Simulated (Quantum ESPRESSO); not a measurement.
# ZrO2 (Fm-3m): a volume series of phonon spectra, part 5 of 8

Wanted: mode Grüneisen parameters of ZrO2 and a free-energy fit over volumes.

Quantum ESPRESSO 7.5; DFT LDA, scalar-relativistic, plane waves, GBRV ultrasoft pseudopotentials.

So far. Step 4 (Self-consistent run): On a basis chosen for the relaxed cell the pressure is 0.032 GPa, small enough for phonons. Step 5 (Zone-centre response): The Born charges sum to zero within 0.0038 e; the rest is removed before use. Acoustic frequencies in this log differ from zero by the error of the sum rule, which ph.x does not impose.

The database entry behind the starting cell differs from later determinations by our own check (about 0.5 % short), so it need not match the best structure at ambient conditions.

**6. A displaced supercell**

One atom (for the harmonic constants) or a pair of atoms (for the cubic ones) is moved by a few hundredths of an ångström; the forces on all atoms give a column of force constants. The threshold is tight because the forces are small.

System of this step: ZrO2. It takes space group Imm2 (No. 44, orthorhombic). The conventional cell has a = 7.111 Å, b = 10.056 Å, c = 7.111 Å, α = 90.00°, β = 90.00°, γ = 90.00°. Nearest to Zr lie 8 O at 2.16 to 2.19 Å. Nearest to Zr lie 8 O at 2.18 Å. Nearest to O lie 4 Zr at 2.16 to 2.18 Å. Farther neighbours and most contacts between anions are not listed.

disp-00001.in reads:

```
&CONTROL
  calculation = 'scf'
  prefix      = 'x'
  outdir      = './tmp'
  pseudo_dir  = './pseudo'
  tprnfor     = .true.
  disk_io     = 'none'
/
&SYSTEM
  ibrav       = 0
  nat         = 24
  ntyp        = 2
  ecutwfc     = 45.0
  ecutrho     = 270.0
  occupations = 'fixed'
  nbnd        = 98
/
&ELECTRONS
  conv_thr         = 1.0d-11
  mixing_beta      = 0.7
  electron_maxstep = 100
/
ATOMIC_SPECIES
 Zr     91.2240  Zr.upf
 O      15.9990  O.upf
CELL_PARAMETERS angstrom
     0.000000000    5.028234144    5.028234144
     5.028234144    0.000000000    5.028234144
     5.028234144    5.028234144    0.000000000
ATOMIC_POSITIONS crystal
 Zr     0.002812545   0.000000000   0.000000000
 Zr     0.500000000   0.000000000   0.000000000
 Zr     0.000000000   0.500000000   0.000000000
 Zr     0.500000000   0.500000000   0.000000000
 Zr     0.000000000   0.000000000   0.500000000
 Zr     0.500000000   0.000000000   0.500000000
 Zr     0.000000000   0.500000000   0.500000000
 Zr     0.500000000   0.500000000   0.500000000
 O      0.125000000   0.125000000   0.125000000
 O      0.625000000   0.125000000   0.125000000
 O      0.125000000   0.625000000   0.125000000
 O      0.625000000   0.625000000   0.125000000
 O      0.125000000   0.125000000   0.625000000
 O      0.625000000   0.125000000   0.625000000
 O      0.125000000   0.625000000   0.625000000
 O      0.625000000   0.625000000   0.625000000
 O      0.375000000   0.375000000   0.375000000
 O      0.875000000   0.375000000   0.375000000
 O      0.375000000   0.875000000   0.375000000
 O      0.875000000   0.875000000   0.375000000
 O      0.375000000   0.375000000   0.875000000
 O      0.875000000   0.375000000   0.875000000
 O      0.375000000   0.875000000   0.875000000
 O      0.875000000   0.875000000   0.875000000
K_POINTS automatic
 3 3 3 0 0 0
```

Run with:

```console
$ OMP_NUM_THREADS=1 mpirun -n 4 pw.x -nk 4 -in disp-00001.in > disp-00001.out
```

What it wrote:

```text
[banner, memory and clock lines left out]
Program PWSCF v.7.5

     Message from routine setup:
     using ibrav=0 with symmetry is DISCOURAGED, use correct ibrav instead

     G-vector sticks info

     bravais-lattice index     =            0
     lattice parameter (alat)  =      13.4378  a.u.
     unit-cell volume          =    1715.8253 (a.u.)^3
     number of atoms/cell      =           24
     number of atomic types    =            2
     number of electrons       =       192.00
     number of Kohn-Sham states=           98
     kinetic-energy cutoff     =      45.0000  Ry
     charge density cutoff     =     270.0000  Ry
     scf convergence threshold =      1.0E-11
     mixing beta               =       0.7000
     number of iterations used =            8  plain     mixing
     Exchange-correlation= SLA  PZ   NOGX NOGC
                           (   1   1   0   0   0   0   0)

     celldm(1)=  13.437837  celldm(2)=   0.000000  celldm(3)=   0.000000
     celldm(4)=   0.000000  celldm(5)=   0.000000  celldm(6)=   0.000000

     crystal axes: (cart. coord. in units of alat)
               a(1) = (   0.000000   0.707107   0.707107 )
               a(2) = (   0.707107   0.000000   0.707107 )
               a(3) = (   0.707107   0.707107   0.000000 )

     reciprocal axes: (cart. coord. in units 2 pi/alat)
               b(1) = ( -0.707107  0.707107  0.707107 )
               b(2) = (  0.707107 -0.707107  0.707107 )
               b(3) = (  0.707107  0.707107 -0.707107 )

     PseudoPot. # 1 for Zr read from file:
     ./pseudo/Zr.upf
     Pseudo is Ultrasoft + core correction, Zval = 12.0
     Using radial grid of  887 points,  6 beta functions with:
                l(1) =   0
                l(2) =   0
                l(3) =   1
                l(4) =   1
                l(5) =   2
                l(6) =   2
     Q(r) pseudized with  6 coefficients,  rinner =    1.200   1.200   1.200
                                                       1.200   1.200

     PseudoPot. # 2 for O  read from file:
     ./pseudo/O.upf
     Pseudo is Ultrasoft + core correction, Zval =  6.0
     Using radial grid of  737 points,  5 beta functions with:
                l(1) =   0
                l(2) =   0
                l(3) =   1
                l(4) =   1
                l(5) =   2
     Q(r) pseudized with  8 coefficients,  rinner =    0.900   0.900   0.900
                                                       0.900   0.900

     atomic species   valence    mass     pseudopotential
     Zr               12.00    91.22400     Zr( 1.00)
     O                 6.00    15.99900     O ( 1.00)

      4 Sym. Ops. (no inversion) found

   Cartesian axes

     site n.     atom                  positions (alat units)
         1        Zr     tau(   1) = (   0.0000000   0.0019888   0.0019888  )
         2        Zr     tau(   2) = (   0.0000000   0.3535534   0.3535534  )
         3        Zr     tau(   3) = (   0.3535534   0.0000000   0.3535534  )
         4        Zr     tau(   4) = (   0.3535534   0.3535534   0.7071068  )
         5        Zr     tau(   5) = (   0.3535534   0.3535534   0.0000000  )
         6        Zr     tau(   6) = (   0.3535534   0.7071068   0.3535534  )
         7        Zr     tau(   7) = (   0.7071068   0.3535534   0.3535534  )
         8        Zr     tau(   8) = (   0.7071068   0.7071068   0.7071068  )
         9        O      tau(   9) = (   0.1767767   0.1767767   0.1767767  )
        10        O      tau(  10) = (   0.1767767   0.5303301   0.5303301  )
        11        O      tau(  11) = (   0.5303301   0.1767767   0.5303301  )
        12        O      tau(  12) = (   0.5303301   0.5303301   0.8838835  )
        13        O      tau(  13) = (   0.5303301   0.5303301   0.1767767  )
        14        O      tau(  14) = (   0.5303301   0.8838835   0.5303301  )
        15        O      tau(  15) = (   0.8838835   0.5303301   0.5303301  )
        16        O      tau(  16) = (   0.8838835   0.8838835   0.8838835  )
        17        O      tau(  17) = (   0.5303301   0.5303301   0.5303301  )
        18        O      tau(  18) = (   0.5303301   0.8838835   0.8838835  )
        19        O      tau(  19) = (   0.8838835   0.5303301   0.8838835  )
        20        O      tau(  20) = (   0.8838835   0.8838835   1.2374369  )
        21        O      tau(  21) = (   0.8838835   0.8838835   0.5303301  )
        22        O      tau(  22) = (   0.8838835   1.2374369   0.8838835  )
        23        O      tau(  23) = (   1.2374369   0.8838835   0.8838835  )
        24        O      tau(  24) = (   1.2374369   1.2374369   1.2374369  )

     number of k points=     8
                       cart. coord. in units 2pi/alat
        k(    1) = (   0.0000000   0.0000000   0.0000000), wk =   0.0740741
        k(    2) = (   0.2357023   0.2357023  -0.2357023), wk =   0.2962963
        k(    3) = (   0.4714045   0.0000000  -0.0000000), wk =   0.1481481
        k(    4) = (  -0.0000000  -0.4714045   0.4714045), wk =   0.1481481
        k(    5) = (   0.2357023   0.2357023   0.2357023), wk =   0.2962963
        k(    6) = (  -0.0000000   0.4714045   0.0000000), wk =   0.2962963
        k(    7) = (  -0.4714045  -0.0000000  -0.4714045), wk =   0.5925926
        k(    8) = (   0.0000000   0.4714045   0.4714045), wk =   0.1481481

     Dense  grid:   128421 G-vectors     FFT dimensions: (  72,  72,  72)

     Smooth grid:    70049 G-vectors     FFT dimensions: (  60,  60,  60)

     Check: negative core charge=   -0.000003

     Initial potential from superposition of free atoms

     starting charge     191.9857, renormalised to     192.0000

     negative rho (up, down):  4.842E-01 0.000E+00
     Starting wfcs are  168 randomized atomic wfcs

     per-process dynamical memory:   151.4 Mb

     Self-consistent Calculation

     iteration #  1     ecut=    45.00 Ry     beta= 0.70
     Davidson diagonalization with overlap
     ethr =  1.00E-02,  avg # of iterations =  2.0

     negative rho (up, down):  5.032E-01 0.000E+00

     total energy              =   -1310.51418329 Ry
     estimated scf accuracy    <       8.72387750 Ry

     iteration #  2     ecut=    45.00 Ry     beta= 0.70
     Davidson diagonalization with overlap
     ethr =  4.54E-03,  avg # of iterations =  4.9

     negative rho (up, down):  5.057E-01 0.000E+00

     total energy              =   -1310.91110675 Ry
     estimated scf accuracy    <      19.03315210 Ry

     iteration #  3     ecut=    45.00 Ry     beta= 0.70
     Davidson diagonalization with overlap
     ethr =  4.54E-03,  avg # of iterations =  3.5

     negative rho (up, down):  5.088E-01 0.000E+00

[...]
estimated scf accuracy    <       0.00001312 Ry

     iteration # 10     ecut=    45.00 Ry     beta= 0.70
     Davidson diagonalization with overlap
     ethr =  6.83E-09,  avg # of iterations =  2.6

     negative rho (up, down):  5.166E-01 0.000E+00

     total energy              =   -1314.87351006 Ry
     estimated scf accuracy    <       0.00000078 Ry

     iteration # 11     ecut=    45.00 Ry     beta= 0.70
     Davidson diagonalization with overlap
     ethr =  4.06E-10,  avg # of iterations =  4.0

     negative rho (up, down):  5.166E-01 0.000E+00

     total energy              =   -1314.87351022 Ry
     estimated scf accuracy    <       0.00000017 Ry

     iteration # 12     ecut=    45.00 Ry     beta= 0.70
     Davidson diagonalization with overlap
     ethr =  8.94E-11,  avg # of iterations =  2.4

     negative rho (up, down):  5.166E-01 0.000E+00

     total energy              =   -1314.87351022 Ry
     estimated scf accuracy    <       0.00000006 Ry

     iteration # 13     ecut=    45.00 Ry     beta= 0.70
     Davidson diagonalization with overlap
     ethr =  2.91E-11,  avg # of iterations =  3.1

     negative rho (up, down):  5.166E-01 0.000E+00

     total energy              =   -1314.87351023 Ry
     estimated scf accuracy    <          6.2E-09 Ry

     iteration # 14     ecut=    45.00 Ry     beta= 0.70
     Davidson diagonalization with overlap
     c_bands:  1 eigenvalues not converged
     ethr =  3.25E-12,  avg # of iterations =  8.0

     negative rho (up, down):  5.166E-01 0.000E+00

     total energy              =   -1314.87351023 Ry
     estimated scf accuracy    <          2.5E-09 Ry

     iteration # 15     ecut=    45.00 Ry     beta= 0.70
     Davidson diagonalization with overlap
     ethr =  1.29E-12,  avg # of iterations =  2.9

     negative rho (up, down):  5.166E-01 0.000E+00

     total energy              =   -1314.87351023 Ry
     estimated scf accuracy    <          1.2E-10 Ry

     iteration # 16     ecut=    45.00 Ry     beta= 0.70
     Davidson diagonalization with overlap
     ethr =  1.00E-13,  avg # of iterations =  4.4

     negative rho (up, down):  5.166E-01 0.000E+00

     total energy              =   -1314.87351023 Ry
     estimated scf accuracy    <          2.0E-10 Ry

     iteration # 17     ecut=    45.00 Ry     beta= 0.70
     Davidson diagonalization with overlap
     ethr =  1.00E-13,  avg # of iterations =  2.0

     negative rho (up, down):  5.166E-01 0.000E+00

     total energy              =   -1314.87351023 Ry
     estimated scf accuracy    <          6.5E-11 Ry

     iteration # 18     ecut=    45.00 Ry     beta= 0.70
     Davidson diagonalization with overlap
     ethr =  1.00E-13,  avg # of iterations =  4.2

     negative rho (up, down):  5.166E-01 0.000E+00

     End of self-consistent calculation

          k = 0.0000 0.0000 0.0000 (  8801 PWs)   bands (ev):

   -35.2129 -35.1539 -35.1539 -35.1539 -35.1535 -35.1344 -35.1344 -35.1341
   -13.9816 -13.9814 -13.9811 -13.9216 -13.9215 -13.9213 -13.9212 -13.3137
   -13.3135 -13.3135 -13.3135 -13.3135 -13.3133 -13.1858 -13.1857 -13.1857
   -13.1857 -13.1857 -13.1857 -13.1856 -13.1854 -13.1006 -13.1006 -13.1005
    -5.5998  -4.5685  -4.5680  -4.5673  -4.5673  -4.1467  -4.1455  -4.1450
    -3.1706  -3.1702  -3.1701  -3.0969  -3.0968  -3.0963  -3.0960  -2.7719
     6.2399   6.2400   6.2402   6.9963   6.9964   6.9966   8.0432   8.0432
     8.0432   8.0437   8.0438   8.0442   8.0444   8.0444   9.2573   9.2574
     9.2574   9.2576   9.2577   9.2579   9.8542   9.8578   9.8590   9.8590
     9.9547   9.9549   9.9564   9.9584  10.8054  10.8069  10.8076  10.8077
    10.8084  10.8085  10.8089  10.8090  10.9244  10.9246  10.9248  10.9253
    10.9261  10.9264  11.9406  11.9411  11.9414  12.4974  12.4974  12.4982
    15.8463  16.2877

          k = 0.2357 0.2357-0.2357 (  8766 PWs)   bands (ev):

   -35.1982 -35.1687 -35.1492 -35.1491 -35.1487 -35.1394 -35.1393 -35.1389
   -13.8721 -13.8717 -13.8714 -13.8458 -13.8451 -13.8448 -13.7368 -13.3984
   -13.3960 -13.3936 -13.3318 -13.3295 -13.3293 -13.3266 -13.2820 -13.2818
   -13.2818 -13.2181 -13.2180 -13.2179 -13.1646 -13.1646 -13.1221 -13.1221
[...]
16.3416  16.3416

          k = 0.4714 0.0000-0.0000 (  8748 PWs)   bands (ev):

[...]
16.1715  16.3951

          k =-0.0000-0.4714 0.4714 (  8736 PWs)   bands (ev):

[...]
16.3558  16.4941

          k = 0.2357 0.2357 0.2357 (  8766 PWs)   bands (ev):

[...]
16.3416  16.3416

          k =-0.0000 0.4714 0.0000 (  8748 PWs)   bands (ev):

[...]
16.1673  16.3919

          k =-0.4714-0.0000-0.4714 (  8736 PWs)   bands (ev):

[...]
16.3559  16.4950

          k = 0.0000 0.4714 0.4714 (  8736 PWs)   bands (ev):

[...]
-4.6485  -4.3866  -4.3858  -3.8877  -3.8724  -3.8681  -3.8444  -3.8292
    -3.7318  -3.7258  -3.5279  -3.5079  -3.5055  -3.5003  -3.4822  -3.3730
     7.2598   7.4510   7.5698   7.5808   7.5888   7.5983   7.7846   7.7848
     7.7863   7.8395   7.8395   7.9902   7.9914   8.2803   8.2805   8.6473
     8.7561   8.7589   8.8970   8.9300   8.9336   9.3786   9.3792   9.3882
     9.5397   9.5425   9.7024  10.2105  10.2105  10.2236  10.4600  10.6350
    10.6355  10.9240  10.9246  11.3426  11.3431  11.3971  11.5283  11.5317
    11.6119  11.6139  11.6963  11.7050  11.7101  11.7141  11.8324  12.0365
    16.3561  16.4951

     highest occupied, lowest unoccupied level (ev):    12.4982   15.8463

!    total energy              =   -1314.87351023 Ry
     estimated scf accuracy    <          2.1E-12 Ry

     The total energy is the sum of the following terms:
     one-electron contribution =    -172.96823442 Ry
     hartree contribution      =     211.15315022 Ry
     xc contribution           =    -258.76957538 Ry
     ewald contribution        =   -1094.28885065 Ry

     convergence has been achieved in  18 iterations

     negative rho (up, down):  5.166E-01 0.000E+00

     Forces acting on atoms (cartesian axes, Ry/au):

     atom    1 type  1   force =    -0.00000000   -0.00844224   -0.00844224
     atom    2 type  1   force =    -0.00000000    0.00502934    0.00502934
     atom    3 type  1   force =     0.00246527   -0.00250236    0.00256340
     atom    4 type  1   force =    -0.00246527    0.00256340   -0.00250236
     atom    5 type  1   force =     0.00246527    0.00256340   -0.00250236
     atom    6 type  1   force =    -0.00246527   -0.00250236    0.00256340
     atom    7 type  1   force =    -0.00000000    0.00009825    0.00009825
     atom    8 type  1   force =    -0.00000000   -0.00018420   -0.00018420
     atom    9 type  2   force =    -0.00024749    0.00059395    0.00059395
     atom   10 type  2   force =     0.00041812    0.00039970    0.00039970
     atom   11 type  2   force =     0.00000583    0.00081861    0.00084295
     atom   12 type  2   force =     0.00000756   -0.00053261   -0.00052655
     atom   13 type  2   force =     0.00000583    0.00084295    0.00081861
     atom   14 type  2   force =     0.00000756   -0.00052655   -0.00053261
     atom   15 type  2   force =    -0.00057178    0.00005117    0.00005117
     atom   16 type  2   force =     0.00057967    0.00004117    0.00004117
     atom   17 type  2   force =     0.00057178    0.00005117    0.00005117
     atom   18 type  2   force =    -0.00057967    0.00004117    0.00004117
     atom   19 type  2   force =    -0.00000756   -0.00053261   -0.00052655
     atom   20 type  2   force =    -0.00000583    0.00081861    0.00084295
     atom   21 type  2   force =    -0.00000756   -0.00052655   -0.00053261
     atom   22 type  2   force =    -0.00000583    0.00084295    0.00081861
     atom   23 type  2   force =     0.00024749    0.00059395    0.00059395
     atom   24 type  2   force =    -0.00041812    0.00039970    0.00039970

     Total force =     0.016748     Total SCF correction =     0.000005
     Message from routine punch:
     Nothing written, as per user request (disk_io='none')
```

Run time: 99 s. Hardware: 4 MPI ranks of Arm Neoverse V2, shared host.

Numbers from this step:

```
gap on the k-mesh : 3.348 eV
```

Force by atom:

| atom | x (eV/Å) | y (eV/Å) | z (eV/Å) | size |
| --- | --- | --- | --- | --- |
| Zr1 | 0.000 | -0.217 | -0.217 | 0.307 |
| Zr2 | 0.000 | 0.129 | 0.129 | 0.183 |
| Zr3 | 0.063 | -0.064 | 0.066 | 0.112 |
| Zr4 | -0.063 | 0.066 | -0.064 | 0.112 |
| Zr5 | 0.063 | 0.066 | -0.064 | 0.112 |
| Zr6 | -0.063 | -0.064 | 0.066 | 0.112 |
| Zr7 | 0.000 | 0.003 | 0.003 | 0.004 |
| Zr8 | 0.000 | -0.005 | -0.005 | 0.007 |
| O9 | -0.006 | 0.015 | 0.015 | 0.023 |
| O10 | 0.011 | 0.010 | 0.010 | 0.018 |
| O11 | 0.000 | 0.021 | 0.022 | 0.030 |
| O12 | 0.000 | -0.014 | -0.014 | 0.019 |
| O13 | 0.000 | 0.022 | 0.021 | 0.030 |
| O14 | 0.000 | -0.014 | -0.014 | 0.019 |
| O15 | -0.015 | 0.001 | 0.001 | 0.015 |
| O16 | 0.015 | 0.001 | 0.001 | 0.015 |
| O17 | 0.015 | 0.001 | 0.001 | 0.015 |
| O18 | -0.015 | 0.001 | 0.001 | 0.015 |
| O19 | 0.000 | -0.014 | -0.014 | 0.019 |
| O20 | 0.000 | 0.021 | 0.022 | 0.030 |
| O21 | 0.000 | -0.014 | -0.014 | 0.019 |
| O22 | 0.000 | 0.022 | 0.021 | 0.030 |
| O23 | 0.006 | 0.015 | 0.015 | 0.023 |
| O24 | -0.011 | 0.010 | 0.010 | 0.018 |

At this level the gap is 3.35 eV on the k-mesh of the self-consistent run, which can miss the band edges.

**7. A displaced supercell**

One atom (for the harmonic constants) or a pair of atoms (for the cubic ones) is moved by a few hundredths of an ångström; the forces on all atoms give a column of force constants. The threshold is tight because the forces are small.

disp-00002.in, as its differences from disp-00001.in of step 6:

```diff
@@ -30,3 +30,3 @@
 ATOMIC_POSITIONS crystal
- Zr     0.002812545   0.000000000   0.000000000
+ Zr     0.000000000   0.000000000   0.000000000
  Zr     0.500000000   0.000000000   0.000000000
@@ -38,3 +38,3 @@
  Zr     0.500000000   0.500000000   0.500000000
- O      0.125000000   0.125000000   0.125000000
+ O      0.127812545   0.125000000   0.125000000
  O      0.625000000   0.125000000   0.125000000
```

Run with:

```console
$ OMP_NUM_THREADS=1 mpirun -n 4 pw.x -nk 4 -in disp-00002.in > disp-00002.out
```

What it wrote:

```text
[banner, memory and clock lines left out]
Program PWSCF v.7.5

     Message from routine setup:
     using ibrav=0 with symmetry is DISCOURAGED, use correct ibrav instead

     G-vector sticks info

     bravais-lattice index     =            0
     lattice parameter (alat)  =      13.4378  a.u.
     unit-cell volume          =    1715.8253 (a.u.)^3
     number of atoms/cell      =           24
     number of atomic types    =            2
     number of electrons       =       192.00
[...]
atom    1 type  1   force =    -0.00044262    0.00040681    0.00040681
     atom    2 type  1   force =     0.00022318    0.00058511    0.00058511
     atom    3 type  1   force =     0.00001097    0.00081486    0.00084567
[...]
atom   23 type  2   force =     0.00001543   -0.00049884   -0.00049884
     atom   24 type  2   force =    -0.00002612    0.00160104    0.00160104

     Total force =     0.012134     Total SCF correction =     0.000010
     Message from routine punch:
     Nothing written, as per user request (disk_io='none')
[key lines of the parts left out:]
!    total energy              =   -1314.87353803 Ry
convergence has been achieved in  16 iterations
```

Wall time 2.2 min (4 MPI ranks); 8.8 min of CPU time.

(Part 5 of 8 ends here.)

[Logs are printed without paths, hosts, clocks, repeated set-up lines and the standing remarks that a program may print on its own settings, such as how far it seeks lower states.]

[Hosts, paths, dates, database ids (printed as entryN), source tags and the programs' standing remarks are cut or masked in the printed files.]

[A step with changed settings may run another functional than the one named; its input shows which.]

[Of the runs on displaced cells, only some may be shown.]
